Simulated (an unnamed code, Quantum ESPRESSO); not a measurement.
## WS2 (Tungstenite): what goes wrong in a phonon run

Aim: a sound run on WS2 (Tungstenite), then inputs with one fault each.

Program: Quantum ESPRESSO 7.5. Level of theory: DFT LDA, scalar-relativistic, plane waves, PseudoDojo norm-conserving pseudopotentials. Results are calculated unless marked as measured.

The database entry behind the starting cell differs from later determinations by our own check (an axis about 1.4 % long against later determinations), so it need not match the best structure at ambient conditions.

## (1) Set-up

The structure is hexagonal, space group P6_3/mmc (No. 194). Conventional cell: a = 3.124 Å, b = 3.124 Å, c = 12.127 Å, α = 90.00°, β = 90.00°, γ = 120.00°. Nearest to W lie 6 S at 2.39 Å. Nearest to S lie 3 W at 2.39 Å. Farther neighbours and most contacts between anions are not listed.

Structure file:

```cif
data_structure
_symmetry_space_group_name_H-M 'P6_3/mmc'
_symmetry_Int_Tables_number 194
_cell_length_a 3.1239
_cell_length_b 3.1239
_cell_length_c 12.1271
_cell_angle_alpha 90.000
_cell_angle_beta 90.000
_cell_angle_gamma 120.000
_cell_volume 102.49
loop_
_atom_site_label
_atom_site_type_symbol
_atom_site_symmetry_multiplicity
_atom_site_Wyckoff_symbol
_atom_site_fract_x
_atom_site_fract_y
_atom_site_fract_z
_atom_site_occupancy
W1 W 2 c 0.33333 0.66667 0.25000 1
S1 S 4 f 0.33333 0.66667 0.62125 1
```

## (2) Self-consistent run for the response

The response is built on this ground state, so it is converged far tighter than an energy would need. With a gap, occupations are fixed, which also allows the response to an electric field.

scf.in reads:

```
&control
   calculation = 'scf'
   prefix = 'x'
   outdir = './tmp'
   pseudo_dir = './pseudo'
   tprnfor = .true.
   tstress = .true.
/
&system
   ibrav = 4
   celldm(1) = 5.9033697
   celldm(3) = 3.88201063
   nat = 6
   ntyp = 2
   ecutwfc = 58.0
   occupations = 'fixed'
   nbnd = 28
/
&electrons
   conv_thr = 1.0d-12
   mixing_beta = 0.7
   electron_maxstep = 100
/
ATOMIC_SPECIES
 W     183.8400  W.upf
 S      32.0600  S.upf
ATOMIC_POSITIONS crystal
 W      0.333333333   0.666666667   0.250000000
 W      0.666666667   0.333333333   0.750000000
 S      0.333333333   0.666666667   0.621248231
 S      0.666666667   0.333333333   0.121248231
 S      0.333333333   0.666666667   0.878751769
 S      0.666666667   0.333333333   0.378751769
K_POINTS automatic
 9 9 2 0 0 0
```

Command:

```
> OMP_NUM_THREADS=1 mpirun -n 16 pw.x -nk 16 -in scf.in > scf.out
```

What it wrote:

```text
[banners, grids, parts of the stress and lines that vanish by symmetry left out]
Program PWSCF v.7.5
     bravais-lattice index     =            4
     lattice parameter (alat)  =       5.9034  a.u.
[...]
kinetic-energy cutoff     =      58.0000  Ry
     charge density cutoff     =     232.0000  Ry
     scf convergence threshold =      1.0E-12
[...]
Exchange-correlation= SLA  PW   NOGX NOGC
                           (   1   4   0   0   0   0   0)
[...]
24 Sym. Ops., with inversion, found (12 have fractional translation)
[...]
number of k points=    24
[...]
End of self-consistent calculation
[...]
highest occupied, lowest unoccupied level (ev):    12.1354   13.0845
!    total energy              =    -392.57336027 Ry
[...]
convergence has been achieved in  14 iterations
[...]
atom    1 type  1   force =     0.00000000   -0.00000000   -0.00000000
     atom    2 type  1   force =     0.00000000    0.00000000   -0.00000000
     atom    3 type  2   force =     0.00000000    0.00000000   -0.00001546
     atom    4 type  2   force =     0.00000000   -0.00000000   -0.00001546
     atom    5 type  2   force =     0.00000000    0.00000000    0.00001546
     atom    6 type  2   force =     0.00000000   -0.00000000    0.00001546
     Total force =     0.000031     Total SCF correction =     0.000002
[...]
total   stress  (Ry/bohr**3)                   (kbar)     P=       -1.27
[...]
XML data file, charge density, pseudopotentials, collected wavefunctions

   JOB DONE.
```

Run time: 19 s. Hardware: 16 MPI ranks of Arm Neoverse N1, shared host; 5 min of CPU time.

Read from the output:

```
volume per atom   : 17.08 Å³
pressure          : -0.1273 GPa
gap on the k-mesh : 0.9491 eV
```

The cell stands at -0.13 GPa, close enough for phonons.

## (3) Linear response at Γ

At q = 0 one unit cell holds all displacements; symmetry groups them into irreducible representations that are solved one by one. The response to a field gives ε∞ and the Born charges, which polar modes need.

ph.in reads:

```
phonons
&inputph
   prefix = 'x'
   outdir = './tmp'
   fildyn = 'g.dyn'
   tr2_ph = 1.0d-18
   epsil = .true.
/
0.000000000 0.000000000 0.000000000
```

Command:

```
> OMP_NUM_THREADS=1 mpirun -n 16 ph.x -nk 16 -in ph.in > ph.out
```

What it wrote:

```text
[banners, grids, parts of the stress and lines that vanish by symmetry left out]
[banner, memory and clock lines left out]
Program PHONON v.7.5

     ./tmp/x.save/

     IMPORTANT: XC functional enforced from input :
     Exchange-correlation= PW
                           (   1   4   0   0   0   0   0)
     Any further DFT definition will be discarded
     Please, verify this is what you really want

     G-vector sticks info

     Reading collected, re-writing distributed wavefunctions in ./tmp/

     Number and degeneracy of irreps per q-point
       N         xq(1)         xq(2)         xq(3)   N irreps
       1   0.000000000   0.000000000   0.000000000      12
        1   1   1   2   2   2   1   1   1   2   2   2

     Calculation of q =    0.0000000   0.0000000   0.0000000

     phonons

     bravais-lattice index     =            4
     lattice parameter (alat)  =       5.9034  a.u.
     unit-cell volume          =     691.6515 (a.u.)^3
     number of atoms/cell      =            6
     number of atomic types    =            2
     kinetic-energy cut-off    =      58.0000  Ry
     charge density cut-off    =     232.0000  Ry
     convergence threshold     =      1.0E-18
     beta                      =       0.7000
     number of iterations used =            4
     Exchange-correlation= PW
                           (   1   4   0   0   0   0   0)

     celldm(1)=    5.90337  celldm(2)=    0.00000  celldm(3)=    3.88201
     celldm(4)=    0.00000  celldm(5)=    0.00000  celldm(6)=    0.00000

     crystal axes: (cart. coord. in units of alat)
               a(1) = (  1.0000  0.0000  0.0000 )
               a(2) = ( -0.5000  0.8660  0.0000 )
               a(3) = (  0.0000  0.0000  3.8820 )

     reciprocal axes: (cart. coord. in units 2 pi/alat)
               b(1) = (  1.0000  0.5774 -0.0000 )
               b(2) = (  0.0000  1.1547  0.0000 )
               b(3) = (  0.0000 -0.0000  0.2576 )

     Atoms inside the unit cell:

     Cartesian axes

     site n.  atom      mass           positions (alat units)
        1  W     183.8400   tau(    1) = (   -0.00000    0.57735    0.97050  )
        2  W     183.8400   tau(    2) = (    0.50000    0.28868    2.91151  )
        3  S      32.0600   tau(    3) = (   -0.00000    0.57735    2.41169  )
        4  S      32.0600   tau(    4) = (    0.50000    0.28868    0.47069  )
        5  S      32.0600   tau(    5) = (   -0.00000    0.57735    3.41132  )
        6  S      32.0600   tau(    6) = (    0.50000    0.28868    1.47032  )

     Computing dynamical matrix for
                    q = (   0.0000000   0.0000000   0.0000000 )

     25 Sym.Ops. (with q -> -q+G )

     G cutoff =  204.7992  (  41361 G-vectors)     FFT grid: ( 30, 30,120)
     number of k points=    24
                       cart. coord. in units 2pi/alat
        k(    1) = (   0.0000000   0.0000000   0.0000000), wk =   0.0123457
        k(    2) = (   0.0000000   0.0000000  -0.1287992), wk =   0.0123457
        k(    3) = (   0.0000000   0.1283001   0.0000000), wk =   0.0740741
        [... further k-points left out ...]

     PseudoPot. # 1 for W  read from file:
     ./pseudo/W.upf
     Pseudo is Norm-conserving + core correction, Zval = 14.0

     PseudoPot. # 2 for S  read from file:
     ./pseudo/S.upf
     Pseudo is Norm-conserving + core correction, Zval =  6.0

     Mode symmetry, D_6h(6/mmm) point group:

     Electric field:
     Dielectric constant
     Born effective charges as d Force / d E

     Atomic displacements:
     There are   12 irreducible representations

     Representation     1      1 modes -  To be done

     Representation     2      1 modes -  To be done

     Representation     3      1 modes -  To be done

     Representation     4      2 modes -  To be done

[...]
Representation    11      2 modes -  To be done

     Representation    12      2 modes -  To be done

     Alpha used in Ewald sum =   2.1000

     Electric Fields Calculation

      iter #   1   av.it.:  10.9
      thresh= 1.000E-02 alpha_mix =  0.700 |ddv_scf|^2 =  4.941E-05

      [... iterations left out ...]
      iter #  11   av.it.:  17.3
      thresh= 3.230E-10 alpha_mix =  0.700 |ddv_scf|^2 =  2.616E-19

     End of electric fields calculation

          Dielectric constant in cartesian axis

          (      14.207234294      -0.000000000       0.000000000 )
          (      -0.000000000      14.207234294       0.000000000 )
          (       0.000000000       0.000000000       6.896729457 )

          Effective charges (d Force / dE) in cartesian axis without acoustic sum rule applied (asr)

           atom    1  W     Mean Z*:       -0.67918
      Ex  (       -0.72268       -0.00000       -0.00000 )
      Ey  (       -0.00000       -0.72268       -0.00000 )
      Ez  (       -0.00000       -0.00000       -0.59218 )
           atom    2  W     Mean Z*:       -0.67918
      Ex  (       -0.72268       -0.00000       -0.00000 )
      Ey  (        0.00000       -0.72268       -0.00000 )
      Ez  (       -0.00000       -0.00000       -0.59218 )
           atom    3  S     Mean Z*:        0.33445
      Ex  (        0.35666       -0.00000        0.00000 )
      Ey  (       -0.00000        0.35666        0.00000 )
      Ez  (        0.00000       -0.00000        0.29002 )
           atom    4  S     Mean Z*:        0.33445
      Ex  (        0.35666        0.00000       -0.00000 )
      Ey  (        0.00000        0.35666       -0.00000 )
      Ez  (       -0.00000       -0.00000        0.29002 )
           atom    5  S     Mean Z*:        0.33445
      Ex  (        0.35666       -0.00000       -0.00000 )
      Ey  (        0.00000        0.35666        0.00000 )
      Ez  (       -0.00000       -0.00000        0.29002 )
           atom    6  S     Mean Z*:        0.33445
      Ex  (        0.35666        0.00000        0.00000 )
      Ey  (        0.00000        0.35666        0.00000 )
      Ez  (        0.00000        0.00000        0.29002 )

          Effective charges Sum: Mean:       -0.02059
             -0.01873       -0.00000       -0.00000
             -0.00000       -0.01873       -0.00000
             -0.00000        0.00000       -0.02430

          Effective charges (d Force / dE) in cartesian axis with asr applied:
           atom    1  W     Mean Z*:       -0.67575
      E*x (       -0.71956       -0.00000       -0.00000 )
      E*y (       -0.00000       -0.71956       -0.00000 )
      E*z (       -0.00000        0.00000       -0.58813 )
           atom    2  W     Mean Z*:       -0.67575
      E*x (       -0.71956       -0.00000       -0.00000 )
      E*y (        0.00000       -0.71956       -0.00000 )
      E*z (       -0.00000        0.00000       -0.58813 )
           atom    3  S     Mean Z*:        0.33788
      E*x (        0.35978        0.00000        0.00000 )
      E*y (       -0.00000        0.35978        0.00000 )
      E*z (        0.00000       -0.00000        0.29407 )
           atom    4  S     Mean Z*:        0.33788
      E*x (        0.35978        0.00000       -0.00000 )
      E*y (        0.00000        0.35978       -0.00000 )
      E*z (       -0.00000       -0.00000        0.29407 )
           atom    5  S     Mean Z*:        0.33788
[...]
atom    6  S     Mean Z*:        0.33788
[...]
Representation #   1 mode #   1

     Self-consistent Calculation

      iter #   1   av.it.:   9.1
      thresh= 1.000E-02 alpha_mix =  0.700 |ddv_scf|^2 =  3.891E-05

      [... iterations left out ...]
      iter #  10   av.it.:  16.2
      thresh= 2.004E-10 alpha_mix =  0.700 |ddv_scf|^2 =  3.150E-19

     End of self-consistent calculation

     Convergence has been achieved

     Representation #   2 mode #   2

     Self-consistent Calculation

[...]
[... iterations left out ...]
[...]
End of self-consistent calculation

     Convergence has been achieved

     Representation #   3 mode #   3

     Self-consistent Calculation

[...]
[... iterations left out ...]
[...]
End of self-consistent calculation

     Convergence has been achieved

     Representation #   4 modes #   4   5

     Self-consistent Calculation

[...]
End of self-consistent calculation

     Convergence has been achieved

     Representation #   5 modes #   6   7

[...]
Convergence has been achieved

     Representation #   6 modes #   8   9

[...]
Convergence has been achieved

     Representation #   7 mode #  10

[...]
Convergence has been achieved

     Representation #   8 mode #  11

[...]
Convergence has been achieved

     Representation #   9 mode #  12

[...]
Convergence has been achieved

     Representation #  10 modes #  13  14

[...]
Convergence has been achieved

     Representation #  11 modes #  15  16

     Self-consistent Calculation

[...]
[... iterations left out ...]
[...]
End of self-consistent calculation

     Convergence has been achieved

     Representation #  12 modes #  17  18

     Self-consistent Calculation

      iter #   1   av.it.:   7.8
      thresh= 1.000E-02 alpha_mix =  0.700 |ddv_scf|^2 =  2.911E-08

      [... iterations left out ...]
      iter #   7   av.it.:  18.5
      thresh= 3.687E-10 alpha_mix =  0.700 |ddv_scf|^2 =  1.420E-19

     End of self-consistent calculation

     Convergence has been achieved

     Number of q in the star =    1
     List of q in the star:
          1   0.000000000   0.000000000   0.000000000

          Dielectric constant in cartesian axis

          (      14.207234294      -0.000000000       0.000000000 )
          (      -0.000000000      14.207234294       0.000000000 )
          (       0.000000000       0.000000000       6.896729457 )

          Effective charges (d Force / dE) in cartesian axis without acoustic sum rule applied (asr)

           atom    1  W     Mean Z*:       -0.67918
      Ex  (       -0.72268       -0.00000       -0.00000 )
      Ey  (       -0.00000       -0.72268       -0.00000 )
      Ez  (       -0.00000       -0.00000       -0.59218 )
           atom    2  W     Mean Z*:       -0.67918
      Ex  (       -0.72268       -0.00000       -0.00000 )
      Ey  (        0.00000       -0.72268       -0.00000 )
      Ez  (       -0.00000       -0.00000       -0.59218 )
           atom    3  S     Mean Z*:        0.33445
      Ex  (        0.35666       -0.00000        0.00000 )
      Ey  (       -0.00000        0.35666        0.00000 )
      Ez  (        0.00000       -0.00000        0.29002 )
           atom    4  S     Mean Z*:        0.33445
      Ex  (        0.35666        0.00000       -0.00000 )
      Ey  (        0.00000        0.35666       -0.00000 )
      Ez  (       -0.00000       -0.00000        0.29002 )
           atom    5  S     Mean Z*:        0.33445
      Ex  (        0.35666       -0.00000       -0.00000 )
      Ey  (        0.00000        0.35666        0.00000 )
      Ez  (       -0.00000       -0.00000        0.29002 )
           atom    6  S     Mean Z*:        0.33445
      Ex  (        0.35666        0.00000        0.00000 )
      Ey  (        0.00000        0.35666        0.00000 )
      Ez  (        0.00000        0.00000        0.29002 )

          Effective charges Sum: Mean:       -0.02059
             -0.01873       -0.00000       -0.00000
             -0.00000       -0.01873       -0.00000
             -0.00000        0.00000       -0.02430

          Effective charges (d Force / dE) in cartesian axis with asr applied:
           atom    1  W     Mean Z*:       -0.67575
[...]
atom    2  W     Mean Z*:       -0.67575
[...]
atom    3  S     Mean Z*:        0.33788
[...]
atom    4  S     Mean Z*:        0.33788
[...]
atom    5  S     Mean Z*:        0.33788
      E*x (        0.35978       -0.00000       -0.00000 )
      E*y (        0.00000        0.35978        0.00000 )
      E*z (       -0.00000        0.00000        0.29407 )
           atom    6  S     Mean Z*:        0.33788
      E*x (        0.35978        0.00000        0.00000 )
      E*y (        0.00000        0.35978        0.00000 )
      E*z (        0.00000        0.00000        0.29407 )

     Diagonalizing the dynamical matrix

     q = (    0.000000000   0.000000000   0.000000000 )

 **************************************************************************
     freq (    1) =       0.018549 [THz] =       0.618715 [cm-1]
     freq (    2) =       0.018549 [THz] =       0.618715 [cm-1]
     freq (    3) =       0.036763 [THz] =       1.226294 [cm-1]
     freq (    4) =       0.860248 [THz] =      28.694773 [cm-1]
     freq (    5) =       0.860248 [THz] =      28.694773 [cm-1]
     freq (    6) =       1.347064 [THz] =      44.933214 [cm-1]
     freq (    7) =       8.930588 [THz] =     297.892357 [cm-1]
     freq (    8) =       8.930588 [THz] =     297.892357 [cm-1]
     freq (    9) =       9.005655 [THz] =     300.396300 [cm-1]
     freq (   10) =       9.005655 [THz] =     300.396300 [cm-1]
     freq (   11) =      10.753666 [THz] =     358.703685 [cm-1]
     freq (   12) =      10.753666 [THz] =     358.703685 [cm-1]
     freq (   13) =      10.754411 [THz] =     358.728536 [cm-1]
     freq (   14) =      10.754411 [THz] =     358.728536 [cm-1]
     freq (   15) =      12.571676 [THz] =     419.345963 [cm-1]
     freq (   16) =      12.697762 [THz] =     423.551735 [cm-1]
     freq (   17) =      13.136816 [THz] =     438.196998 [cm-1]
     freq (   18) =      13.251791 [THz] =     442.032171 [cm-1]
 **************************************************************************

     Mode symmetry, D_6h(6/mmm) point group:

     freq (   1-   2) =          0.6  [cm-1]   --> E_1u            I
     freq (   3-   3) =          1.2  [cm-1]   --> A_2u            I
     freq (   4-   5) =         28.7  [cm-1]   --> E_2g            R
     freq (   6-   6) =         44.9  [cm-1]   --> B_1g
     freq (   7-   8) =        297.9  [cm-1]   --> E_2u
     freq (   9-  10) =        300.4  [cm-1]   --> E_1g            R
     freq (  11-  12) =        358.7  [cm-1]   --> E_2g            R
     freq (  13-  14) =        358.7  [cm-1]   --> E_1u            I
     freq (  15-  15) =        419.3  [cm-1]   --> B_2u
     freq (  16-  16) =        423.6  [cm-1]   --> A_1g            R
     freq (  17-  17) =        438.2  [cm-1]   --> A_2u            I
     freq (  18-  18) =        442.0  [cm-1]   --> B_1g
```

Elapsed: 19 min, on 16 MPI ranks.

This step gave:

```yaml
miss_of_the_charge_sum_rule: 0.02428 e
largest_acoustic_frequency_at_the_zone_centre_before_the_sum_rule: 1.23 cm⁻¹
highest_optical_zone_centre_mode_no_lo_to_term: 442.0 cm⁻¹
lowest_optical_zone_centre_mode: 28.69 cm⁻¹
mean_high_frequency_dielectric_constant: 11.77
largest_born_charge_in_size_third_of_the_trace: 0.6792 e
```

[end of part 1 of 2]

[Host names and launcher messages were left out of these logs when they were recorded.]

[Logs are printed without paths, hosts, clocks, repeated set-up lines and the standing remarks that a program may print on its own settings, such as how far it seeks lower states.]

[Hosts, paths, dates, database ids (printed as entryN), source tags and the programs' standing remarks are cut or masked in the printed files.]
